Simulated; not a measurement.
**Formation energy and levels of the substitutional impurity Ca_Mg in MgF2 (P4_2/mnm)**

Wanted: the transition levels of a substitutional impurity in MgF2 (P4_2/mnm), from a cell of 72 host atoms with 1 Mg taken out and 1 Ca put in.

Main program and level: unnamed code; place-levels on PBEsol runs: charge-transition levels and formation energies with image-charge correction and potential alignment at the atomic sites; PAW set soft_1.

## 1. Starting point

The cell holds 72 atoms: 23 Mg, 48 F and 1 Ca. Cell: a = 9.279 Å, b = 9.279 Å, c = 9.191 Å, α = 90.0°, β = 90.0°, γ = 90.0°. It derives from MgF2 (space group P4_2/mnm). Nearest the centre at fractional (0.500, 0.500, 0.667): Ca68 at 0.00 Å, F15 at 1.99 Å, F71 at 1.99 Å, F28 at 2.00 Å, F54 at 2.00 Å, F34 at 2.00 Å, F48 at 2.00 Å, Mg62 at 3.06 Å.

As a file:

```xyz
72
Lattice="9.2787 0.0000 0.0000 0.0000 9.2787 0.0000 0.0000 0.0000 9.1909" Properties=species:S:1:pos:R:3 pbc="T T T"
Mg    2.3197    2.3197    1.5318
Mg    0.0000    0.0000    0.0000
F     3.2315    3.2315    0.0000
F     3.7276    0.9118    1.5318
F     1.4079    1.4079    0.0000
F     0.9118    3.7276    1.5318
Mg    2.3197    2.3197    4.5955
Mg    0.0000    0.0000    3.0636
F     3.2315    3.2315    3.0636
F     3.7276    0.9118    4.5955
F     1.4079    1.4079    3.0636
F     0.9118    3.7276    4.5955
Mg    2.3197    2.3197    7.6591
Mg    0.0000    0.0000    6.1273
F     3.2315    3.2315    6.1273
F     3.7276    0.9118    7.6591
F     1.4079    1.4079    6.1273
F     0.9118    3.7276    7.6591
Mg    2.3197    6.9591    1.5318
Mg    0.0000    4.6394    0.0000
F     3.2315    7.8709    0.0000
F     3.7276    5.5512    1.5318
F     1.4079    6.0472    0.0000
F     0.9118    8.3669    1.5318
Mg    2.3197    6.9591    4.5955
Mg    0.0000    4.6394    3.0636
F     3.2315    7.8709    3.0636
F     3.7276    5.5512    4.5955
F     1.4079    6.0472    3.0636
F     0.9118    8.3669    4.5955
Mg    2.3197    6.9591    7.6591
Mg    0.0000    4.6394    6.1273
F     3.2315    7.8709    6.1273
F     3.7276    5.5512    7.6591
F     1.4079    6.0472    6.1273
F     0.9118    8.3669    7.6591
Mg    6.9591    2.3197    1.5318
Mg    4.6394    0.0000    0.0000
F     7.8709    3.2315    0.0000
F     8.3669    0.9118    1.5318
F     6.0472    1.4079    0.0000
F     5.5512    3.7276    1.5318
Mg    6.9591    2.3197    4.5955
Mg    4.6394    0.0000    3.0636
F     7.8709    3.2315    3.0636
F     8.3669    0.9118    4.5955
F     6.0472    1.4079    3.0636
F     5.5512    3.7276    4.5955
Mg    6.9591    2.3197    7.6591
Mg    4.6394    0.0000    6.1273
F     7.8709    3.2315    6.1273
F     8.3669    0.9118    7.6591
F     6.0472    1.4079    6.1273
F     5.5512    3.7276    7.6591
Mg    6.9591    6.9591    1.5318
Mg    4.6394    4.6394    0.0000
F     7.8709    7.8709    0.0000
F     8.3669    5.5512    1.5318
F     6.0472    6.0472    0.0000
F     5.5512    8.3669    1.5318
Mg    6.9591    6.9591    4.5955
Mg    4.6394    4.6394    3.0636
F     7.8709    7.8709    3.0636
F     8.3669    5.5512    4.5955
F     6.0472    6.0472    3.0636
F     5.5512    8.3669    4.5955
Mg    6.9591    6.9591    7.6591
Ca    4.6394    4.6394    6.1273
F     7.8709    7.8709    6.1273
F     8.3669    5.5512    7.6591
F     6.0472    6.0472    6.1273
F     5.5512    8.3669    7.6591
```

Screening for the image-charge correction: ε∞ = (2.03, 2.03, 2.06), ε0 = (5.73, 5.73, 4.84), from a response run on this crystal (DFPT, PBEsol) at that run's own cell.

The cell's shortest repeat is 9.2 Å.

## 2. What was run first

Levels follow from differences of total energies between charge states, each relaxed by itself.

Random displacements of about 0.05 Å break the site symmetry at the start, so that the relaxation can reach a distorted minimum if there is one. Forces are taken at one point at (¼, ¼, ¼). The cell holds 1 electron more than the neutral one, with a uniform background that keeps it neutral on the whole. The electron count is odd, so at least one spin is unpaired; this run locks the moment at 1 μB.

The sampling was tested on the host first: at the k-points planned (1x1x1 shifted 0.25 0.25 0.25) its energy lies 0.000 eV an atom from the dense-mesh value, under the bound of 0.02 eV set for this test; that bounds the host's error, not the defect's.

One of the inputs; charge, spin and start change from state to state.

File qm1_M1.relax/input.yaml:

```yaml
crystal:
  lattice:
    - [4.63936861, 0.0, 0.0]
    - [0.0, 4.63936861, 0.0]
    - [0.0, 0.0, 3.06364118]
  atoms:
    - { symbol: Mg, position: [0.5, 0.5, 0.5] }
    - { symbol: Mg, position: [0.0, 0.0, 0.0] }
    - { symbol: F, position: [0.69653738, 0.69653738, 0.0] }
    - { symbol: F, position: [0.80346262, 0.19653738, 0.5] }
    - { symbol: F, position: [0.30346262, 0.30346262, 0.0] }
    - { symbol: F, position: [0.19653738, 0.80346262, 0.5] }
  supercell: [2, 2, 3]
  defects: [{ substitution: { at: 67, symbol: Ca } }]
total_charge: -1
basis:
  ecutwfc: 420
  xc_grid: 2
hamiltonian:
  xc: pbesol
  pseudopotentials: { kind: paw, paw: { folder: soft_1 }, xc_functional: pbe }
kpoints:
  mp_grid: { grid: [1, 1, 1], shift: [0.25, 0.25, 0.25] }
magnetization:
  spin_polarized: true
  initial_magnetization: 1
  spin_locking: { lock_magnetization: hard }
scf:
  occupations: { method: fixed }
  max_iter: 60
output:
  forces: true
  charged_corrections: { epsilon: [2.03, 2.03, 2.06], static_epsilon: [5.73, 5.73, 4.84] }
relax:
  f_tol: 0.02
  max_steps: 80
  random_displacement: { amplitude: 0.05, seed: 7694 }
checkpoint:
  write: "../qm1_M1.relax.run"
  compress: false
  write_wavefunctions: true
  write_every: 100000
```

Launch:

```sh
dft run input.yaml --threads 4 --pin off --max-ram 7536MiB --backend cpu --events-out ev --progress --plain --runs-dir out
```

The relaxed structure is kept and the sampling changed to a 2×2×2 shifted mesh.

The run of this state that the levels use, under PBEsol:

File qm1_M1.point/input.yaml:

```yaml
crystal:
  checkpoint: "../qm1_M1.relax.run"
  host: checkpoint
total_charge: -1
basis:
  ecutwfc: 420
  xc_grid: 2
hamiltonian:
  xc: pbesol
  pseudopotentials: { kind: paw, paw: { folder: soft_1 }, xc_functional: pbe }
kpoints:
  mp_grid: { grid: [2, 2, 2], shift: [0.5, 0.5, 0.5] }
magnetization:
  spin_polarized: true
  initial_magnetization: 1
  spin_locking: { lock_magnetization: hard }
scf:
  occupations: { method: fermi_dirac, width: 0.01 }
  max_iter: 60
output:
  forces: true
  eigenvalues: true
  charged_corrections:
    epsilon: [2.03, 2.03, 2.06]
    static_epsilon: [5.73, 5.73, 4.84]
    defect_position: [0.5, 0.5, 0.666667]
  eigenstates: { localisation: true }
  populations: true
  efg: {}
  band_densities: [{ bands: [v1, v1] }, { bands: [c1, c1] }]
  write_density: true
  write_potential: true
  volumetric_format: npy
  elf: true
checkpoint:
  read: "../qm1_M1.relax.run"
  write: "../qm1_M1.point.run"
  compress: false
  write_wavefunctions: false
  write_every: 100000
```

Relaxations under PBEsol at one point at (¼, ¼, ¼); times on 4 threads of Arm Neoverse V1, shared host:

```tsv
charge	moment (μB)	occupations	outcome	steps	largest displacement against the far atoms (Å)	time
−1	1	fixed	converged	4	0.20	2.2 min
0	0	fixed	converged	5	0.20	75 s
+1	1	fixed	converged	5	0.20	3.3 min
```

Single points under PBEsol at a 2×2×2 shifted mesh; times on 4 threads of Arm Neoverse V1, shared host:

```tsv
charge	moment (μB)	occupations	outcome	time
−1	1	fermi-dirac	converged	3.3 min
0	0	fermi-dirac	converged	98 s
+1	1	fermi-dirac	converged	3.9 min
```

Distances (Å) from Ca68 to the nearest atoms after relaxation with PBEsol:

```tsv
charge	moment (μB)	1.	2.	3.	4.	5.	6.
−1	1	F 2.15	F 2.15	F 2.19	F 2.19	F 2.19	F 2.19
0	0	F 2.15	F 2.15	F 2.19	F 2.19	F 2.19	F 2.19
+1	1	F 2.15	F 2.15	F 2.20	F 2.20	F 2.20	F 2.20
```

## 3. Placing the levels, PBEsol

A charged cell interacts with its images and the background, and its potential has another zero than the host's. place-levels removes the first by a point-charge model, screened by the static dielectric constant since the ions have relaxed around the charge, and the second by comparing potentials at atoms far from the defect.

The host is a run of the defect-free crystal in the same cutoffs, grids and k-points, so that basis and sampling errors cancel in part in the differences. Its band edges come from a run of the primitive cell that searches the zone for them. The host is run in a cell of 18 atoms on a matching mesh. Chemical potentials are energies per atom of Mg (hcp) and Ca (fcc), run with the same functional and cutoff.

File levels.point.yaml:

```yaml
host:
  run: host.point.run
  levels_from: { run: edges.point.run }
states: [qm1_M1.point.run, q0.point.run, qp1_M1.point.run]
geometry_from:
  qm1_M1.point.run: qm1_M1.relax.run
  q0.point.run: q0.relax.run
  qp1_M1.point.run: qp1_M1.relax.run
  host.point.run: host.relax.run
chemical_potentials:
  Mg:
    energy: -1912.054729
    dataset: "<sha256 of the dataset>"
  Ca:
    energy: -1793.732186
    dataset: <sha256 of the dataset>
epsilon: [2.03, 2.03, 2.06]
static_epsilon: [5.73, 5.73, 4.84]
vertical:
  - { from: qm1_M1.point.run, to: qm1_M1.point_neutral.run }
  - { from: qp1_M1.point.run, to: qp1_M1.point_neutral.run }
```

Launch:

```sh
dft place-levels levels.point.yaml -- --threads 4 --pin off --max-ram 7536MiB
```

Numbers of over 12 decimals in the logs are rounded to 6 here.

The log of the run:

```text
[... repeated set-up lines and file paths are left out, and long positions are rounded to six places ...]
(+1/0) 0.000 eV above the valence edge (-0.315 eV without the band-filling correction), 6.887 eV under the conduction edge
(0/-1) 6.935 eV above the valence edge (+7.758 eV without the band-filling correction), in the conduction band
formation energy of charge +1: -0.615 eV with the Fermi level at the valence edge
formation energy of charge 0: -0.615 eV with the Fermi level at the valence edge
formation energy of charge -1: +6.320 eV with the Fermi level at the valence edge
vertical -1 to 0: no energy, since no alignment is typed
  the change from vertical[0].from (qm1_M1.point.run) to vertical[0].to (qm1_M1.point_neutral.run): by its potential at epsilon [2.03, 2.03, 2.06] it stands at 0.995 0.001 0.666, with an rms radius of about 6.7 Å (3.9 3.9 3.7 Å across the planes of the cell's [...]
vertical +1 to 0: no energy, since no alignment is typed
  the change from vertical[1].from (qp1_M1.point.run) to vertical[1].to (qp1_M1.point_neutral.run): by its potential at epsilon [2.03, 2.03, 2.06] it stands at 0.502 0.510 0.167, with an rms radius of about 6.6 Å (4.2 4.1 3.0 Å across the planes of the cell's [...]
  edges by pbesol of host.levels_from (edges.point.run), its mesh sampled to repeats of 27.57 Å (the valence edge +0.099 eV and the conduction edge -0.585 eV from those of the host's own run), gap 6.887 eV; the host is sampled to repeats of 26.12 Å
  the defect's cells are sampled to repeats of 26.12 Å, like sampling
  charge +1: -84314.9539 eV with its correction of +0.340 eV, at epsilon [5.73, 5.73, 4.84], aligned at sites: -0.0674 eV, mean over 37 atomic sites at or beyond 4.60 Å from the defect at [0.5000, 0.5000, 0.6667], with -0.009209 for the charge's moments and [...]
  charge 0: +0.000 eV for its dipole among its images, +0.000 omitted
  charge -1: -84303.1012 eV with its correction of +0.130 eV, at epsilon [5.73, 5.73, 4.84], aligned at sites: +0.2770 eV, mean over 37 atomic sites at or beyond 4.60 Å from the defect at [0.5000, 0.5000, 0.6667], with +0.000000 for the charge's moments and [...]
  of states[2] (qp1_M1.point.run): it parts from the run at its places by a charge that spreads by about 4.2 Å along one vector (1.6 Å or more is wide), by its potential at epsilon [2.03, 2.03, 2.06], taken for that of held ions (one typed too small widens [...]
  of states[0] (qm1_M1.point.run): it parts from the run at its places by a charge that spreads by about 3.9 Å along one vector (1.6 Å or more is wide), by its potential at epsilon [2.03, 2.03, 2.06], taken for that of held ions (one typed too small widens [...]
  of vertical[0].from (qm1_M1.point.run): stability_check_not_made; [...]
  of vertical[1].from (qp1_M1.point.run): it parts from the run at its places by a charge that spreads by about 4.2 Å along one vector (1.6 Å or more is wide), by its potential at epsilon [2.03, 2.03, 2.06], taken for that of held ions (one typed too small [...]
```

The job ended after 0.4 s (4 threads of Arm Neoverse V1, shared host).

Levels between the charges placed, in eV above the valence top:

```tsv
	gap (eV)	(+1/0)	(0/−1)
PBEsol	6.89	0.00	6.93
```

Corrections by state:

```tsv
charge	moment (μB)	image terms and alignment (eV)	band filling (eV)	ε used	over the lowest of its charge, as the program ranks them, band filling apart (eV)
+1	1.0	0.340	-0.315	principal values (4.84, 5.73, 5.73)	0.000
0	0.0	0.000	-	-	0.000
−1	1.0	0.130	-0.823	principal values (4.84, 5.73, 5.73)	0.000
```

The charged structures listed were also run neutral, and place-levels reads from each pair, by the potential or the spins, how wide the charge is by which they differ; that can be the carrier of either run.

```tsv
charge	rms radius (Å)	spread where it is widest against the cell (Å)	wide from (Å)	reading
+1	6.6	4.16	1.61	wide
−1	6.7	3.91	1.61	wide
```

The neutral runs of these pairs need not share the spin of the lowest neutral state, and very wide values only mean spread over the cell.

From the program's caveats on the states, each cut to its opening words:

- charge +1 (1 μB): it parts from the run at its places by a charge that spreads by about 4.2 Å along one vector (1.6 Å or more is wide), by its potential at epsilon [2.03, 2.03, [...]
- charge +1 (1 μB): a band-filling correction moves a carrier to the host's band edge, which changes its energy by -0.315 eV
- charge +1 (1 μB): its alignment with the host at atomic sites is doubtful: the mean over the far sites moves by +0.0763 eV from their farther parts to their nearer, more than [...]
- charge −1 (1 μB): it parts from the run at its places by a charge that spreads by about 3.9 Å along one vector (1.6 Å or more is wide), by its potential at epsilon [2.03, 2.03, [...]
- charge −1 (1 μB): a band-filling correction moves a carrier to the host's band edge, which changes its energy by -0.823 eV
- charge −1 (1 μB): flagged: stability check not made

The host's formation energy from the elements is -3.531 eV per atom; it sets how far the chemical potentials can move.

Formation energies (eV), F-rich (Δμ(F) = 0.00 eV, Δμ(Mg) = -10.59 eV, Δμ(Ca) = 0.00 eV):

```tsv
charge	Fermi level at the valence top	at the conduction bottom
+1	-11.21	-4.32
0	-11.21	-11.21
−1	-4.27	-11.16
```

Formation energies (eV), Mg-rich (Δμ(Mg) = 0.00 eV, Δμ(F) = -5.30 eV, Δμ(Ca) = 0.00 eV):

```tsv
charge	Fermi level at the valence top	at the conduction bottom
+1	-0.61	6.27
0	-0.61	-0.61
−1	6.32	-0.57
```

## 4. The same at the relaxations' own k-points

The relaxations' own energies give the levels at their sampling, for comparison.

File levels.relax_mesh.yaml:

```yaml
host:
  run: host.relax.run
  levels_from: { run: edges.relax.run }
states: [qm1_M1.relax.run, q0.relax.run, qp1_M1.relax.run]
chemical_potentials:
  Mg:
    energy: -1912.054729
    dataset: "<sha256 of the dataset>"
  Ca:
    energy: -1793.732186
    dataset: <sha256 of the dataset>
```

Launch:

```sh
dft place-levels levels.relax_mesh.yaml -- --threads 4 --pin off --max-ram 7536MiB
```

The log of the run:

```text
[...]
formation energy of charge +1: -0.615 eV with the Fermi level at the valence edge
formation energy of charge 0: -0.615 eV with the Fermi level at the valence edge
formation energy of charge -1: +6.320 eV with the Fermi level at the valence edge
  edges by pbesol of host.levels_from (edges.relax.run), its mesh sampled to repeats of 27.57 Å (the valence edge +0.099 eV and the conduction edge -0.585 eV from those of the host's own run), gap 6.887 eV; the host is sampled to repeats of 13.06 Å
[... the lines on each state left out ...]
```

Wall time 0.14 s (4 threads).

Levels between neighbouring charges, in eV above the valence top:

```tsv
	gap (eV)	(+1/0)	(0/−1)
one point at (¼, ¼, ¼)	6.89	0.00	6.93
a 2×2×2 shifted mesh	6.89	0.00	6.93
```

Going from one point at (¼, ¼, ¼) to a 2×2×2 shifted mesh moves formation energies against the elements by up to 0.00 eV; band-filling terms, which differ between samplings, are in these energies.

## 5. Outcome

```
gap of the host                                                          : 6.89 eV (PBEsol)
level (plus 1/0)                                                         : 0.00 eV above the valence top (-0.32 eV above the valence top without the band-filling term)
level (0/minus 1)                                                        : 6.93 eV above the valence top, past the conduction bottom (7.76 eV above the valence top without the band-filling term)
lowest of the charges placed, just above the valence top (0.02 eV)       : 0
lowest of the charges placed, just below the conduction bottom (0.02 eV) : 0
lowest formation energy at mid-gap of the charges run, F-rich            : -11.21 eV
lowest formation energy at mid-gap of the charges run, Mg-rich           : -0.61 eV
```

In words: Of the charges placed (−1, 0 and +1), 0 is the lowest from 0.02 eV above the valence top to 0.02 eV below the conduction bottom, a gap of 6.89 eV. States placed: +1 at 1 μB; 0 at 0 μB; −1 at 1 μB. Other spin states or structures, where not listed, weren't placed. The program finds carriers beyond a band edge of the host and adds a band-filling term at charge −1 (-0.82 eV) and +1 (-0.32 eV); steps to such a charge show no bound level, and a defect level inside a band would be read the same way. Ca is taken at its element; compounds, which aren't counted here, bound the chemical potentials and would shift these formation energies. The lowest formation energy (F-rich and Mg-rich) is negative across the gap, so the defect would form by itself: these chemical potentials lie beyond what competing compounds allow, or the host is unstable against it. Going from one point at (¼, ¼, ¼) to a 2×2×2 shifted mesh moves formation energies against the elements by up to 0.00 eV; band-filling terms, which differ between samplings, are in these energies. The program doubts the alignment of potentials for at least one state, a sign that the cell is small. Keep in mind: PBEsol makes the gap too small and tends to spread out bound carriers; where a gas molecule sets a chemical potential or the host's formation energy, its binding is uncorrected.

[Logs are printed without paths, hosts, clocks, repeated set-up lines and the standing remarks that a program may print on its own settings, such as how far it seeks lower states.]

[Hosts, paths, dates, database ids (printed as entryN), source tags and the programs' standing remarks are cut or masked in the printed files.]

[Where a table of states has a column of steps, it counts the stored structures, which are thinned; the runs took as many ionic steps or more.]

[A defect's name tells the site on which it was built; relaxed atoms can leave that site.]

[For some hosts the program warned that the k-mesh of the response run may be too coarse for force constants and the static dielectric constant; such warnings are not shown here.]
